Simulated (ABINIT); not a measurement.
Related calculations, starting from AlN (F-43m).

```xyz
2
Lattice="0.0000 2.1840 2.1840 2.1840 0.0000 2.1840 2.1840 2.1840 0.0000" Properties=species:S:1:pos:R:3 pbc="T T T"
Al    0.0000    0.0000    0.0000
N     3.2760    3.2760    3.2760
```

The cell and positions are those that the Materials Project relaxed with its own functionals (PBE, PBE+U or r2SCAN), kept fixed. This is not the form that AlN usually takes at ambient conditions.

One G0W0 run on LDA (8×8×8 mesh, 118 bands, screening to 244.9 eV, Godby-Needs plasmon pole) corrected all points of the mesh. The rows give the lowest empty level at some of them and its correction, each set counted from its own valence top. Program: ABINIT 10.8.3.

```csv
k point,LDA level (eV),correction (eV)
"(0.500, 0.500, 0.000)",3.259,1.508
"(-0.375, 0.500, 0.125)",4.506,1.598
"(0.125, 0.125, 0.000)",5.407,1.654
"(0.500, 0.250, 0.000)",5.816,1.670
"(-0.125, 0.125, 0.000)",6.132,1.721
"(0.375, 0.125, 0.000)",7.052,1.759
"(0.500, 0.125, 0.000)",7.576,1.756
```

Q: Fit the values against the LDA level by a straight line and predict the withheld point, (-0.375, 0.250, 0.000) (LDA level = 6.615). How good is the prediction?

Least squares: the means are x = 5.678 and y = 1.666 eV; Σ(x − x̄)(y − ȳ) = 0.7881 and Σ(x − x̄)² = 13.02, so the slope is 0.06054.

correction: 1.323 +0.0605 x eV, with an r.m.s. residual of 0.015 eV. It predicts 1.723 eV; the run gave 1.718 eV, a miss of −0.005 eV, 2 % of the range of the series. The miss is well under the scatter of the fit, which is partly luck.

A rigid shift has slope zero. Here the lowest empty band is stretched by 6.1 %, and over these points the correction spans 0.25 eV.

Limits: not at the basis limit.

Wall times in the study that this comes from, which may hold more runs than are used here (ABINIT, LDA, AlN, 2 atoms, k-mesh 8×8×8, cutoff 36 Ha), all on 4 MPI ranks of Arm Neoverse V1, shared host:

| run | bands | screening cutoff | frequencies | wall time |
| --- | --- | --- | --- | --- |
| SCF | – | – | – | 4.4 s |
| states at fixed density | 126 | – | – | 23 s |
| screening | 118 | 9 Ha | plasmon pole | 3.8 min |
| G0W0 self-energy | 118 | 9 Ha | plasmon pole | 56 min |

Each time is that of one step. Some steps read the files of earlier runs, which need not all be listed here.

[Paths, hosts, dates, memory and timing lines, banners, echoed tables and standing remarks are left out of the program output.]

[Logs are printed without paths, hosts, clocks, repeated set-up lines and the standing remarks that a program may print on its own settings, such as how far it seeks lower states.]

[Runs of the session that timed out or met a known fault of the program may be left out.]

[Hosts, paths, dates, database ids (printed as entryN), source tags and the programs' standing remarks are cut or masked in the printed files.]

[G0W0 gaps are taken among the corrected bands and points alone; a level outside them can change the order at an edge.]

[Where the unnamed code stands beside ABINIT at settings called matched, ABINIT's density can come from a denser mesh and the files from another edition; pairs whose starting gaps differed by over 0.03 eV were left out, so agreement reads better than it is.]
